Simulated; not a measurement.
# Optical response of BaZnPF

Aim: the dielectric function of BaZnPF, and the optical constants that follow from it.

Calculated with an electronic-structure code; DFT, PBE, plane-wave PAW, default files, scalar-relativistic, independent-particle optical response without local fields.

This is a report of a sequence of runs, with most program output left out.

## (1) Starting point

Symmetry: P4/nmm, No. 129, tetragonal system. The conventional cell has a = 4.156 Å, b = 4.156 Å, c = 9.457 Å, α = 90.00°, β = 90.00°, γ = 90.00°. Ba has 4 F at 2.62 Å and 4 P at 3.41 Å nearest. Zn has 4 P at 2.51 Å nearest. Nearest to P lie 4 Zn at 2.51 Å and 4 Ba at 3.41 Å. F has 4 Ba at 2.62 Å nearest. Farther neighbours and most contacts between anions are not listed.

## (2) Ground state and bands

The self-consistent density comes first; it also tells whether there is a gap, which decides the occupations and the need for a Drude term.

This step: DFT, PBE, plane-wave PAW, default files, scalar-relativistic, ground state.

Input file input.yaml:

```yaml
crystal:
  lattice:
    - [4.15634, 0.0, 0.0]
    - [0.0, 4.15634, 0.0]
    - [0.0, 0.0, 9.45743]
  atoms:
    - { symbol: Ba, position: [0.0, 0.5, 0.66823] }
    - { symbol: Ba, position: [0.5, 0.0, 0.33177] }
    - { symbol: Zn, position: [0.0, 0.0, 0.0] }
    - { symbol: Zn, position: [0.5, 0.5, 0.0] }
    - { symbol: P, position: [0.5, 0.0, 0.8509] }
    - { symbol: P, position: [0.0, 0.5, 0.1491] }
    - { symbol: F, position: [0.0, 0.0, 0.5] }
    - { symbol: F, position: [0.5, 0.5, 0.5] }
kpoints:
  mp_grid: { grid: [6, 6, 3] }
  band_path:
    path:
      - [[0.0, 0.0, 0.0], [0.0, 0.5, 0.0], [0.5, 0.5, 0.0], [0.0, 0.0, 0.0], [0.0, 0.0, 0.5], [0.0, 0.5, 0.5], [0.5, 0.5, 0.5], [0.0, 0.0, 0.5]]
      - [[0.0, 0.5, 0.0], [0.0, 0.5, 0.5]]
      - [[0.5, 0.5, 0.0], [0.5, 0.5, 0.5]]
    npoints: 6
scf:
  occupations: { method: fermi_dirac, width: 0.05 }
  n_extra_bands: 12
hamiltonian:
  xc: pbe
  pseudopotentials: { kind: paw }
output:
  forces: true
  stress: true
  populations: true
  write_bands: true
  write_density: true
  write_potential: true
  elf: true
  volumetric_format: npy
```

On the command line:

```
$ dft run input.yaml --threads 4 --pin off --max-ram 8192MiB --backend cpu --events-out ev --progress --plain --runs-dir out
```

The job ended after 10 s (4 threads of AMD EPYC 9R14 (Zen 4), shared host; peak memory 0.78 GiB; 15 s of CPU time).

This step gave:

* free energy: -21674.9109 eV
* Fermi energy: 8.742 eV
* gap by band count: 0.4400 eV
* electrons: 68
* symmetry operations: 16
* pressure: 0.9529 GPa
* volume: 163.4 Å³
* gap on the path: 0.44 eV
* least direct gap on the path: 0.44 eV

There is a gap, 0.44 eV on the path, so no carriers' term is needed. The cell is left with a pressure of 1.0 GPa and forces up to 0.15 eV/Å, as it stands unrelaxed at this level.

Electronic bands along the path, in eV, zero at the Fermi level; v1 is the highest filled band, c1 the lowest empty one:

```tsv
point	v4	v3	v2	v1	c1	c2	c3	c4
Γ	-2.44	-0.80	-0.26	-0.26	0.18	1.38	2.05	2.17
halfway	-2.04	-1.49	-0.78	-0.49	1.23	2.32	2.52	3.21
X	-1.25	-1.25	-1.18	-1.18	1.78	1.78	2.72	2.72
halfway	-2.47	-2.47	-1.74	-1.74	2.44	2.44	3.08	3.08
M	-2.72	-2.72	-2.59	-2.59	2.32	2.32	2.93	2.93
halfway	-3.20	-1.75	-1.47	-1.10	2.48	2.79	3.15	3.17
Γ	-2.44	-0.80	-0.26	-0.26	0.18	1.38	2.05	2.17
halfway	-2.44	-0.93	-0.26	-0.26	0.23	1.43	1.80	2.45
Z	-2.45	-1.05	-0.27	-0.27	0.28	1.51	1.60	2.75
halfway	-2.02	-1.34	-0.76	-0.51	1.27	2.27	2.42	3.64
R	-1.23	-1.23	-1.17	-1.17	1.88	1.88	2.69	2.69
halfway	-2.47	-2.47	-1.80	-1.80	2.67	2.67	3.08	3.08
A	-2.66	-2.66	-2.65	-2.65	2.46	2.46	3.03	3.03
halfway	-3.24	-1.74	-1.45	-1.06	2.59	2.99	3.20	3.66
Z	-2.45	-1.05	-0.27	-0.27	0.28	1.51	1.60	2.75
jump to X	-1.25	-1.25	-1.18	-1.18	1.78	1.78	2.72	2.72
halfway	-1.24	-1.24	-1.17	-1.17	1.82	1.82	2.72	2.72
R	-1.23	-1.23	-1.17	-1.17	1.88	1.88	2.69	2.69
jump to M	-2.72	-2.72	-2.59	-2.59	2.32	2.32	2.93	2.93
halfway	-2.69	-2.69	-2.62	-2.62	2.38	2.38	2.98	2.98
A	-2.66	-2.66	-2.65	-2.65	2.46	2.46	3.03	3.03
```

Electrostatic potential energy in the ac plane at fractional y = 0.000, with atoms of Ba and Zn and P and F within 0.2 Å of it. With pseudopotentials it is smooth inside the atoms' cores, unlike the true potential.

Ten even steps from '0' (-39 eV) to '9' (12 eV), each cell a mean:
```
01479988998631
45788743578864
88996200038998
99996100027999
99997400158999
99999876789999
99999999999999
99999999999999
99999999999999
99999999999999
35999999999974
01699999999940
02799888889951
78987644568997
99975211136899
99873100024799
99873100125799
99986322247899
99998766678999
99999988899999
99999999999999
67899999999987
23589999999742
01379999998620
```
Atoms in or near the plane, at fractional coordinates: Ba at (0.50, 0.33), Zn at (0.00, 0.00), P at (0.50, 0.85), F at (0.00, 0.50).

Valence density in the ac plane at fractional y = 0.000, with atoms of Ba and Zn and P and F within 0.2 Å of it. It is the smooth field of the valence electrons, not physical close to the nuclei.

Values in e/Å³, 24 rows by 14 columns, each cell a mean:
```
17  7  1  0  0  0  0  0  0  0  0  1  2 10
 1  1  0  0  0  1  1  1  1  1  0  0  1  1
 0  0  0  0  1  1  0  0  1  1  0  0  0  0
 0  0  0  0  1  1  0  0  0  1  0  0  0  0
 0  0  0  0  0  1  1  1  1  1  0  0  0  0
 0  0  0  0  0  0  1  1  1  0  0  0  0  0
 0  0  0  0  0  0  0  0  0  0  0  0  0  0
 0  0  0  0  0  0  0  0  0  0  0  0  0  0
 0  0  0  0  0  0  0  0  0  0  0  0  0  0
 0  0  0  0  0  0  0  0  0  0  0  0  0  0
 4  2  1  0  0  0  0  0  0  0  0  0  1  3
12  7  2  0  0  0  0  0  0  0  0  1  3  9
 8  5  1  0  0  0  0  0  0  0  0  0  2  6
 1  1  0  0  0  1  1  1  1  1  0  0  1  1
 0  0  0  0  1  1  1  1  1  1  1  0  0  0
 0  0  0  0  1  1  1  0  1  1  1  0  0  0
 0  0  0  0  1  1  1  1  1  1  1  0  0  0
 0  0  0  0  1  1  1  1  1  1  0  0  0  0
 0  0  0  0  0  0  1  1  1  0  0  0  0  0
 0  0  0  0  0  0  0  0  0  0  0  0  0  0
 0  0  0  0  0  0  0  0  0  0  0  0  0  0
 1  0  0  0  0  0  0  0  0  0  0  0  0  0
 5  3  1  0  0  0  0  0  0  0  0  0  1  3
34 13  2  0  0  0  0  0  0  0  0  1  4 19
```
Atoms in or near the plane, at fractional coordinates: Ba at (0.50, 0.33), Zn at (0.00, 0.00), P at (0.50, 0.85), F at (0.00, 0.50).

## (3) Spectrum

With the density converged, the vertical transitions are summed over the zone.

This step: DFT, PBE, plane-wave PAW, default files, scalar-relativistic, independent-particle optical response without local fields.

input.yaml, the sections that differ from step 2:

```yaml
kpoints:
  mp_grid: { grid: [6, 6, 3] }
scf:
  occupations: { method: fixed }
output:
  optics:
    e_range: [0, 14]
    de: 0.05
    sigma: 0.1
    nscf_kmesh: { grid: [6, 6, 4] }
    bands: { spectra_wanted_up_to: 14 }
# crystal, hamiltonian: as in step 2
```

Elapsed: 42 s, on 4 threads; peak memory 2.2 GiB; 2.7 min of CPU time.

Read-outs, printed or worked out from the files:

| Quantity | Value |
| --- | --- |
| electronic dielectric constant ε∞, mean over x, y and z (by symmetry where fewer were run) | 8.195 |
| absorption onset, first axis (α over 10⁴ cm⁻¹, or the direct gap if that lies higher) | 1.841 eV |
| main peak of Im epsilon, first axis | 3.272 eV |
| photocurrent from vertical transitions in a film 500 nm thick on a perfect mirror (two passes), AM1.5G, no front reflection, all carriers collected | 24.64 mA/cm² |
| least direct gap on the mesh | 0.4397 eV |
| bands summed | 88 |
| spectra valid up to | 17.91 eV |
| program's estimate of the k-sum error in Im epsilon | 0.23 % |
| electrons in the f-sum | 36.94 |

Im ε against photon energy; read off at these points:

```tsv
photon energy (eV)	E ∥ x or y	E ∥ z
0.00	0	0
0.50	0.0105	6.7e-4
1.00	0.0102	0.00272
1.50	0.155	0.00646
2.00	1.04	0.0395
2.50	3.64	0.165
3.00	15.8	2.43
3.25	22.0	3.10
3.50	12.9	4.00
4.00	8.35	18.6
4.50	12.2	15.5
4.85	12.3	10.2
5.00	11.3	9.13
5.50	5.87	7.47
6.00	3.60	5.11
6.50	2.23	2.70
7.00	2.41	1.93
7.50	1.79	2.19
8.00	1.90	2.34
8.50	1.44	1.53
9.00	1.54	2.23
9.50	1.90	1.96
10.00	2.52	2.58
10.50	1.71	2.67
11.00	1.31	2.06
11.50	1.14	1.32
12.00	1.09	0.996
12.50	1.12	1.17
13.00	0.998	1.14
13.50	0.984	1.06
14.00	0.829	0.900
```

Re ε against photon energy:

```tsv
photon energy (eV)	E ∥ x or y	E ∥ z
0.0	8.84	6.90
0.5	8.99	6.97
1.0	9.49	7.18
1.5	10.5	7.60
2.0	12.8	8.32
2.5	16.1	9.65
3.0	15.2	13.1
3.5	-0.630	15.0
4.0	4.08	8.99
4.5	2.03	-1.59
5.0	-3.29	-1.95
5.5	-4.26	-2.72
6.0	-3.30	-2.54
6.5	-1.82	-2.38
7.0	-0.783	-0.657
7.5	-0.123	0.251
8.0	-0.352	-0.0569
8.5	0.382	0.233
9.0	0.581	0.658
9.5	0.932	0.868
10.0	0.349	1.11
10.5	-0.233	0.00141
11.0	0.0419	-0.577
11.5	0.318	-0.328
12.0	0.475	0.344
12.5	0.559	0.473
13.0	0.668	0.389
13.5	0.729	0.635
14.0	0.695	0.681
```

The refractive index n and extinction k by photon energy:

```tsv
photon energy (eV)	n, E ∥ x or y	k, E ∥ x or y	n, E ∥ z	k, E ∥ z
0.0	2.97	0	2.63	0
0.5	3.00	0.00175	2.64	1.3e-4
1.0	3.08	0.00166	2.68	5.1e-4
1.5	3.24	0.0239	2.76	0.00117
2.0	3.59	0.145	2.88	0.00684
2.5	4.03	0.451	3.11	0.0266
3.0	4.31	1.83	3.63	0.334
3.5	2.48	2.60	3.91	0.512
4.0	2.59	1.61	3.85	2.41
4.5	2.68	2.27	2.64	2.93
5.0	2.06	2.74	1.92	2.38
5.5	1.22	2.40	1.62	2.31
6.0	0.891	2.02	1.26	2.03
6.5	0.726	1.53	0.781	1.73
7.0	0.936	1.29	0.832	1.16
7.5	0.915	0.979	1.11	0.989
8.0	0.889	1.07	1.07	1.09
8.5	0.968	0.745	0.944	0.812
9.0	1.06	0.730	1.22	0.914
9.5	1.23	0.770	1.23	0.798
10.0	1.20	1.05	1.40	0.921
10.5	0.865	0.990	1.16	1.15
11.0	0.823	0.797	0.884	1.17
11.5	0.868	0.659	0.719	0.919
12.0	0.912	0.597	0.836	0.596
12.5	0.953	0.590	0.931	0.627
13.0	0.967	0.516	0.892	0.638
13.5	0.988	0.498	0.967	0.548
14.0	0.943	0.440	0.951	0.473
```

The reflectivity at normal incidence has structure finer than the step of the table below, so its rows give means over 0.5 eV, whole bins alone (the curve runs from 0 to 14 eV). Peaks (eV: height): E ∥ x or y 3.35: 52.7, 5.45: 54.6, 7.15: 37.2, 10.30: 23.1; E ∥ z 4.50: 51.6, 6.45: 50.0, 11.10: 29.4.

The reflectivity at normal incidence by photon energy; means over each step:

```tsv
photon energy (eV)	E ∥ x or y (%)	E ∥ z (%)
0.5	25.0	20.3
1.0	26.0	20.9
1.5	28.0	21.9
2.0	31.8	23.6
2.5	37.3	26.4
3.0	45.9	31.5
3.5	46.4	36.7
4.0	34.7	46.7
4.5	42.6	50.2
5.0	50.4	45.1
5.5	53.5	45.9
6.0	53.2	45.4
6.5	45.1	46.9
7.0	33.6	29.9
7.5	23.6	18.8
8.0	23.2	21.4
8.5	14.6	15.6
9.0	11.8	14.5
9.5	12.3	13.1
10.0	19.3	15.7
10.5	21.9	22.2
11.0	16.6	27.5
11.5	11.5	23.9
12.0	8.89	10.9
12.5	8.16	9.19
13.0	6.65	9.41
13.5	6.20	7.22
```

Values under 1 per cm are given as 1. Absorption coefficient against photon energy:

```tsv
photon energy (eV)	E ∥ x or y (1/cm)	E ∥ z (1/cm)
0.0	1	1
0.5	88.5	6.44
1.0	168	51.5
1.5	3639	178
2.0	29329	1387
2.5	1.1e5	6730
3.0	5.6e5	1.0e5
3.5	9.2e5	1.8e5
4.0	6.5e5	9.8e5
4.5	1.0e6	1.3e6
5.0	1.4e6	1.2e6
5.5	1.3e6	1.3e6
6.0	1.2e6	1.2e6
6.5	1.0e6	1.1e6
7.0	9.1e5	8.2e5
7.5	7.4e5	7.5e5
8.0	8.7e5	8.9e5
8.5	6.4e5	7.0e5
9.0	6.7e5	8.3e5
9.5	7.4e5	7.7e5
10.0	1.1e6	9.3e5
10.5	1.1e6	1.2e6
11.0	8.9e5	1.3e6
11.5	7.7e5	1.1e6
12.0	7.3e5	7.2e5
12.5	7.5e5	7.9e5
13.0	6.8e5	8.4e5
13.5	6.8e5	7.5e5
14.0	6.2e5	6.7e5
```

From ε follow the optical constants at some laser and lamp lines:

```tsv
wavelength (nm)	n xy	k xy	R (%) xy	1/α xy	n z	k z	R (%) z	1/α z
1064	3.13	0.007	26.6	13 µm	2.70	0.001	21.1	153 µm
800	3.26	0.025	28.2	2.5 µm	2.77	0.001	22.0	46 µm
633	3.56	0.122	31.6	414 nm	2.87	0.006	23.4	8.2 µm
450	4.52	0.935	42.3	38 nm	3.31	0.043	28.8	829 nm
308	2.63	1.600	33.2	15 nm	3.75	2.391	47.0	10 nm
248	2.06	2.742	51.2	7.2 nm	1.92	2.377	45.8	8.3 nm
193	0.73	1.604	47.5	9.6 nm	0.86	1.842	49.9	8.3 nm
```

Rows near the edge hang on the gap, which this functional as a rule makes too small, and phonon-assisted absorption is left out.

Through 1 µm of it, D65 light comes out yellow (x = 0.418, y = 0.420; 15 % transmitted). A larger true gap would move the edge to shorter wavelengths and change the colour.

At 1064 nm the birefringence n(z) − n(x) is -0.426: the crystal is uniaxial negative at this level.

The f-sum over the summed bands holds 36.9 of the cell's 68 electrons outside the frozen cores, 20 of which lie in bands more than 12 eV below the Fermi level, whose transitions come at higher energies. Up to 14 eV the strength has a mean oscillator energy of 4.9 eV, well above the main peak, so higher transitions carry much of it.

## (4) Static response with local fields

Perturbation theory gives the static response with local fields and the functional's kernel, and it needs no empty bands.

This step: DFT, PBE, plane-wave PAW, default files, scalar-relativistic, static field response by perturbation theory with local fields.

input.yaml, as its differences from that of step 3:

```diff
@@ -21,8 +21,2 @@
   pseudopotentials: { kind: paw }
-output:
-  optics:
-    e_range: [0, 14]
-    de: 0.05
-    sigma: 0.1
-    nscf_kmesh: { grid: [6, 6, 4] }
-    bands: { spectra_wanted_up_to: 14 }
+dielectric: {}
```

It took 48 s on 4 threads; peak memory 1.7 GiB.

This step gave:

```
electronic dielectric constant ε∞, mean over x, y and z (by symmetry where fewer were run) : 7.103
```

ε∞ with local fields:

```
8.25 0.00 0.00
0.00 8.25 0.00
0.00 0.00 4.81
```

Diagonal elements. Born, by row:

```tsv
atom	Z*xx (e)	Z*yy (e)	Z*zz (e)
Ba1	2.716	2.716	3.705
Ba2	2.716	2.716	3.705
Zn3	2.286	2.286	0.452
Zn4	2.286	2.286	0.452
P5	-3.582	-3.582	-1.536
P6	-3.582	-3.582	-1.536
F7	-1.421	-1.421	-2.621
F8	-1.421	-1.421	-2.621
```

Mean Born charges are Ba +3.05, Zn +1.67, P -2.90 and F -1.82, against formal valences of +2, +2, -3 and -1. That of Ba exceeds its valence by 52 %, the mark of charge moving along hybridised bonds as the atoms shift.

## (5) Results

| Property | Result |
| --- | --- |
| gap on the path | 0.44 eV |
| least direct gap on the path | 0.44 eV |
| electronic dielectric constant ε∞, mean over x, y and z (by symmetry where fewer were run) (independent particles) | 8.19 |
| absorption onset, first axis (α over 10⁴ cm⁻¹, or the direct gap if that lies higher) | 1.84 eV |
| main peak of Im epsilon, first axis | 3.27 eV |
| photocurrent from vertical transitions in a film 500 nm thick on a perfect mirror (two passes), AM1.5G, no front reflection, all carriers collected | 24.6 mA/cm² |
| electronic dielectric constant ε∞, mean over x, y and z (by symmetry where fewer were run) (static response with local fields) | 7.10 |

What this shows: At this level (PBE, independent particles) BaZnPF has a mean ε∞ = 8.19 (7.10 with local fields) and n = 3.04 at 1550 nm (E ∥ x); absorption sets in near 1.8 eV, and Im ε peaks at 3.3 eV (E ∥ x). The gap on the path is direct, 0.44 eV. The absorption coefficient passes 10⁴ cm⁻¹ only at 1.84 eV, 1.40 eV above the least direct gap: the lowest transitions are weak or forbidden for this polarisation, or few states take part. Distinct maxima of Im ε, read by a parabola through the highest points, lie at 3.27 eV (22), 4.85 eV (12) and 10.03 eV (2.5) for E ∥ x or y. The static values by axis are 8.84 (xy), 6.90 (z). The f-sum over the summed bands holds 36.9 of the cell's 68 electrons outside the frozen cores, 20 of which lie in bands more than 12 eV below the Fermi level, whose transitions come at higher energies. Up to 14 eV the strength has a mean oscillator energy of 4.9 eV, well above the main peak, so higher transitions carry much of it. Through 1 µm of it, D65 light comes out yellow (x = 0.418, y = 0.420; 15 % transmitted). A larger true gap would move the edge to shorter wavelengths and change the colour. At 1064 nm the birefringence n(z) − n(x) is -0.426: the crystal is uniaxial negative at this level. In the base spectrum excitons and phonon-assisted transitions are missing, and so are local fields; PBE gaps are as a rule too small, which pulls the onset down and ε∞ up. In the base run ε includes the program's bounded estimate of what the bands above those summed add. Spin-orbit coupling is left out although heavy atoms are present.

[Logs are printed without paths, hosts, clocks, repeated set-up lines and the standing remarks that a program may print on its own settings, such as how far it seeks lower states.]

[Hosts, paths, dates, database ids (printed as entryN), source tags and the programs' standing remarks are cut or masked in the printed files.]
